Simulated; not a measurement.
## GaAs (F-43m): energy less the reference against strain, fitted and tested on a withheld row

System: GaAs (F-43m), 1 Ga and 1 As in the cell. From the study “GaAs (F-43m): modes against biaxial strain in the (001) plane”.

Method: DFT PBE, scalar-relativistic, plane waves, PAW; PAW set soft_1. Settings shared by all rows: cutoff 420 eV, 12×12×12 k-mesh. At strain (%) 1 the gap on the mesh is under 0.05 eV, where mesh and smearing no longer suit, so this member is left out. Only the zone centre was solved, so an instability at another wavevector cannot show here.

Stress is positive in compression; energies are extrapolated to zero smearing, and E0 is that at rest; members with a gap under 0.05 eV are left out; the edges not held and the atoms are relaxed in each cell.

Results; the value marked ? is withheld:

| strain (%) | energy less the reference (meV/atom) |
| --- | --- |
| -4 | ? |
| -3 | 15.19 |
| -2 | 6.60 |
| -1 | 1.61 |
| 0 | 0.00 |
| 2 | 5.92 |
| 3 | 13.00 |
| 4 | 22.60 |

**Question.** What energy less the reference should the row at strain = -4 % hold? Fit a suitable law to the other rows.

**Law.** Counted from rest, the energy starts with the square of the strain, and a cubic term holds the first anharmonic part. In symbols, E = c2 x² + c3 x³, x in %, with energy less the reference in meV/atom.

**Fit.** Least squares on 6 rows gives c2 = 1.5685 and c3 = -0.039474.

| strain (%) | computed | fit | computed − fit |
| --- | --- | --- | --- |
| -3 | 15.19 | 15.182 | 0.008 |
| -2 | 6.60 | 6.590 | 0.010 |
| -1 | 1.61 | 1.608 | 0.002 |
| 2 | 5.92 | 5.958 | -0.038 |
| 3 | 13.00 | 13.051 | -0.051 |
| 4 | 22.60 | 22.570 | 0.030 |

The cubic term is negative, so stretching costs less than compression of the same size.

**Prediction.** At strain = -4 % the law predicts 27.622 meV/atom. The computed value is 27.64 meV/atom, 0.018 above the prediction. The row lies beyond the fitted rows, so this is an extrapolation. The miss is smaller than the rms residual of the fit, 0.029.

Measured cost of this study's runs, whether or not they are used above (PBE, GaAs, 2 atoms, k-mesh 12×12×12, cutoff 420 eV), all on 4 threads of Arm Neoverse V2, shared host:

| run | runs | wall time |
| --- | --- | --- |
| cell relaxation | 9 | 3.2 to 14 s each |
| DFPT phonons | 8 | 11 to 28 s each |

[Hosts, paths, dates, database ids (printed as entryN), source tags and the programs' standing remarks are cut or masked in the printed files.]
